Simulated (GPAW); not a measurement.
# LiCaF3: what the settings do to the optical spectrum, part 2 of 2

How far do the settings move the optical read-outs of LiCaF3?

GPAW 26.7.0; DFT, RPBE, plane-wave PAW (GPAW data sets), scalar-relativistic, RPA, optical limit.

So far, electronic dielectric constant ε∞, mean over x, y and z (by symmetry where fewer were run): step 3 (dielectric function, RPA) 2.22.

## Step 7: Long-range kernel, α = 0.1 with scissors of 1 eV

The long-range kernel −α/q² adds an attraction of electron and hole with one typed parameter; it suits continuum excitons, not bound series.

This step: DFT, RPBE, plane-wave PAW (GPAW data sets), scalar-relativistic, linear-response TDDFT with the long-range kernel, α = 0.1, optical limit (GPAW 26.7.0).

Contents of df.py:

```python
from gpaw.response.df import DielectricFunction

df = DielectricFunction('full.gpw', frequencies={'type': 'nonlinear', 'domega0': 0.03, 'omega2': 8},
                        ecut=50,
                        eta=0.05,
                        nbands=35,
                        eshift=1,
                        txt='df.txt')
for direction in ['x']:
    df.get_dielectric_function(xc='LR0.1', direction=direction, filename=f'df_{direction}.csv')
```

Started as:

```bash
$ OMP_NUM_THREADS=1 python df.py
```

The program printed:

```text
Using integrator: PointIntegrator
NonLinearFrequencyDescriptor(from 0.000 to 65.973 eV, 499 points)
Nonperiodic BCs:  [False False False]
Using integrator: PointIntegrator
NonLinearFrequencyDescriptor(from 0.000 to 65.973 eV, 499 points)
Nonperiodic BCs:  [False False False]

Calculating chi0 body with:
    Ground state adapter containing:
    Number of spins: 1
    Number of kpoints: 512
    Number of irreducible kpoints: 35
    Number of completely occupied states: 16
    Number of partially occupied states: 16

    Linear response parametrization:
    q_c: [0.0, 0.0, 0.0]
[...]
Calculating chi0 optical extensions with:
    Ground state adapter containing:
    Number of spins: 1
    Number of kpoints: 512
    Number of irreducible kpoints: 35
    Number of completely occupied states: 16
    Number of partially occupied states: 16

    Linear response parametrization:
    Number of frequency points: 499
    Planewave cutoff: 50.0
    Number of bands: 35
    Number of planewaves: 33
    Broadening (eta): 0.05
Integrating chi0 head and wings.

Symmetries of q_c:
    Direct symmetries (Uq -> q): 48
    Indirect symmetries (TUq -> q): 0
In total 48 allowed symmetries.

35 groups of equivalent kpoints. 93.1640625% reduction.

Integral kind: spectral function wings
```

The job ended after 4.8 s (1 thread of Arm Neoverse V2, shared host; peak memory 0.23 GiB).

Numbers from this step:

| Property | Result |
| --- | --- |
| electronic dielectric constant ε∞, mean over x, y and z (by symmetry where fewer were run) | 2.144 |
| centre of weight of the strongest loss peak in the window | 12.24 eV |

The Im ε has structure finer than the step of the table below, so its rows give means over 0.5 eV, whole bins alone (the curve runs from 0 to 15.0 eV). Peaks (eV: height): base run 8.21: 4.68, 9.28: 2.63, 10.10: 2.35, 14.49: 0.990; long-range kernel, α = 0.1 with scissors of 1 eV 9.22: 4.88, 10.31: 2.57, 11.10: 2.37.

The runs together. Table of Im ε by photon energy; means over each step:

```
photon energy (eV)  base run  long-range kernel, α = 0.1 with scissors of 1 eV
               0.5    4.7e-4                                            3.6e-4
               1.0    9.7e-4                                            7.3e-4
               1.5   0.00149                                           0.00112
               2.0   0.00208                                           0.00154
               2.5   0.00275                                           0.00202
               3.0   0.00355                                           0.00256
               3.5   0.00454                                           0.00320
               4.0   0.00581                                           0.00398
               4.5   0.00754                                           0.00496
               5.0    0.0100                                           0.00624
               5.5    0.0138                                           0.00798
               6.0    0.0205                                            0.0105
               6.5    0.0364                                            0.0144
               7.0     0.120                                            0.0214
               7.5      1.02                                            0.0379
               8.0      3.15                                             0.125
               8.5      2.90                                              1.08
               9.0      2.36                                              3.30
               9.5      1.99                                              2.94
              10.0      2.10                                              2.39
              10.5      1.90                                              2.01
              11.0      1.28                                              2.12
              11.5     0.537                                              1.90
              12.0     0.662                                              1.26
              12.5     0.605                                             0.532
              13.0     0.489                                             0.666
              13.5     0.615                                             0.606
              14.0     0.779                                             0.495
              14.5     0.916                                             0.621
```

ε∞ goes from 2.22 to 2.14 and the centre of weight of the strongest loss peak goes from 11.2 to 12.2 eV, at about the same cost with the bands' step included (this step alone took 4.8 s, against 4.8 s). Kernel and scissors change together here, so their effects are mixed.

## Step 8: Local-field cutoff, 130 eV

Local fields come from the short-wavelength part of the response; the cutoff sets how many plane waves describe it.

This step: DFT, RPBE, plane-wave PAW (GPAW data sets), scalar-relativistic, RPA, optical limit (GPAW 26.7.0).

Contents of df.py:

```python
from gpaw.response.df import DielectricFunction

df = DielectricFunction('full.gpw', frequencies={'type': 'nonlinear', 'domega0': 0.03, 'omega2': 8},
                        ecut=130,
                        eta=0.05,
                        nbands=35,
                        txt='df.txt')
for direction in ['x']:
    df.get_dielectric_function(xc='RPA', direction=direction, filename=f'df_{direction}.csv')
```

Started as:

```bash
$ OMP_NUM_THREADS=1 python df.py
```

The program printed:

```text
Using integrator: PointIntegrator
NonLinearFrequencyDescriptor(from 0.000 to 65.973 eV, 499 points)
Nonperiodic BCs:  [False False False]
Using integrator: PointIntegrator
NonLinearFrequencyDescriptor(from 0.000 to 65.973 eV, 499 points)
Nonperiodic BCs:  [False False False]

Calculating chi0 body with:
    Ground state adapter containing:
    Number of spins: 1
    Number of kpoints: 512
    Number of irreducible kpoints: 35
    Number of completely occupied states: 16
    Number of partially occupied states: 16

    Linear response parametrization:
    q_c: [0.0, 0.0, 0.0]
[...]
Calculating chi0 optical extensions with:
    Ground state adapter containing:
    Number of spins: 1
    Number of kpoints: 512
    Number of irreducible kpoints: 35
    Number of completely occupied states: 16
    Number of partially occupied states: 16

    Linear response parametrization:
    Number of frequency points: 499
    Planewave cutoff: 130.0
    Number of bands: 35
    Number of planewaves: 179
    Broadening (eta): 0.05
Integrating chi0 head and wings.

Symmetries of q_c:
    Direct symmetries (Uq -> q): 48
    Indirect symmetries (TUq -> q): 0
In total 48 allowed symmetries.

35 groups of equivalent kpoints. 93.1640625% reduction.

Integral kind: spectral function wings
```

It took 12 s on 1 thread; peak memory 0.93 GiB.

Read-outs, printed or worked out from the files:

```
electronic dielectric constant ε∞, mean over x, y and z (by symmetry where fewer were run) : 2.181
centre of weight of the strongest loss peak in the window                                  : 11.24 eV
```

The Im ε has structure finer than the step of the table below, so its rows give means over 0.5 eV, whole bins alone (the curve runs from 0 to 15.0 eV). Peaks (eV: height): base run 8.21: 4.68, 9.28: 2.63, 10.10: 2.35, 14.49: 0.990; local-field cutoff, 130 eV 8.21: 4.24, 9.28: 2.51, 10.45: 2.23, 14.77: 1.02.

The runs together. Im ε against photon energy; means over each step:

```
photon energy (eV)  base run  local-field cutoff, 130 eV
               0.5    4.7e-4                      4.5e-4
               1.0    9.7e-4                      9.1e-4
               1.5   0.00149                     0.00141
               2.0   0.00208                     0.00196
               2.5   0.00275                     0.00259
               3.0   0.00355                     0.00335
               3.5   0.00454                     0.00427
               4.0   0.00581                     0.00546
               4.5   0.00754                     0.00706
               5.0    0.0100                     0.00935
               5.5    0.0138                      0.0129
               6.0    0.0205                      0.0190
               6.5    0.0364                      0.0336
               7.0     0.120                       0.109
               7.5      1.02                       0.878
               8.0      3.15                        2.80
               8.5      2.90                        2.78
               9.0      2.36                        2.30
               9.5      1.99                        1.89
              10.0      2.10                        1.93
              10.5      1.90                        1.91
              11.0      1.28                        1.33
              11.5     0.537                       0.547
              12.0     0.662                       0.657
              12.5     0.605                       0.608
              13.0     0.489                       0.496
              13.5     0.615                       0.595
              14.0     0.779                       0.775
              14.5     0.916                       0.938
```

ε∞ goes from 2.22 to 2.18 and the centre of weight of the strongest loss peak stays at 11.2 eV, at about the same cost with the bands' step included (this step alone took 12 s, against 4.8 s).

## Step 9: The ladder

Missteps, static runs and runs along another axis are left out of this table.

Times include the step that made the bands; memory is that of the last step alone.

Times are for 1 thread of Arm Neoverse V2, shared host. Results by setting:

```
no.                                               run  electronic dielectric constant ε∞, mean over x, y and z (by symmetry where fewer were run)  time  memory (GiB)
  1                          dielectric function, RPA                                                                                       2.222  29 s          0.23
  2            bootstrap kernel with scissors of 2 eV                                                                                       2.678  29 s          0.23
  3                               broadening, 0.02 eV                                                                                       2.222  29 s          0.23
  4  long-range kernel, α = 0.1 with scissors of 1 eV                                                                                       2.144  29 s          0.23
  5                        local-field cutoff, 130 eV                                                                                       2.181  36 s          0.93
```

## Step 10: Outcome

| Quantity | Value |
| --- | --- |
| electronic dielectric constant ε∞, mean over x, y and z (by symmetry where fewer were run) (RPA) | 2.22 |
| centre of weight of the strongest loss peak in the window, first axis | 11.2 eV |

ε∞, missteps apart, moves most in “bootstrap kernel with scissors of 2 eV” (+21 %), “long-range kernel, α = 0.1 with scissors of 1 eV” (-4 %) and “local-field cutoff, 130 eV” (-2 %). It changes by under 1 % in “broadening, 0.02 eV”. On the mesh the gap is 6.54 eV and the least direct gap 6.65 eV, so on this mesh the band edges lie at different points. Across the runs of step 9 the electronic dielectric constant ε∞, mean over x, y and z (by symmetry where fewer were run) runs from 2.14 (long-range kernel, α = 0.1 with scissors of 1 eV) to 2.68 (bootstrap kernel with scissors of 2 eV). In the base spectrum excitons and phonon-assisted transitions are missing; RPBE gaps are as a rule too small, which pulls the onset down and ε∞ up. Long-range and bootstrap kernels model the attraction of electron and hole only roughly. In this version of GPAW the matrix elements of the optical limit are incomplete, which can lower ε − 1 by up to a tenth where first-row anions or d states rule, and shift it by more in d metals. In the base run the sum runs over mesh points 0.21 Å⁻¹ apart with no interpolation, so peaks are partly noise of the mesh and static values carry its error.

[Machine, clock and banner lines and Python warnings are left out of the logs.]

[Logs are printed without paths, hosts, clocks, repeated set-up lines and the standing remarks that a program may print on its own settings, such as how far it seeks lower states.]

[Hosts, paths, dates, database ids (printed as entryN), source tags and the programs' standing remarks are cut or masked in the printed files.]
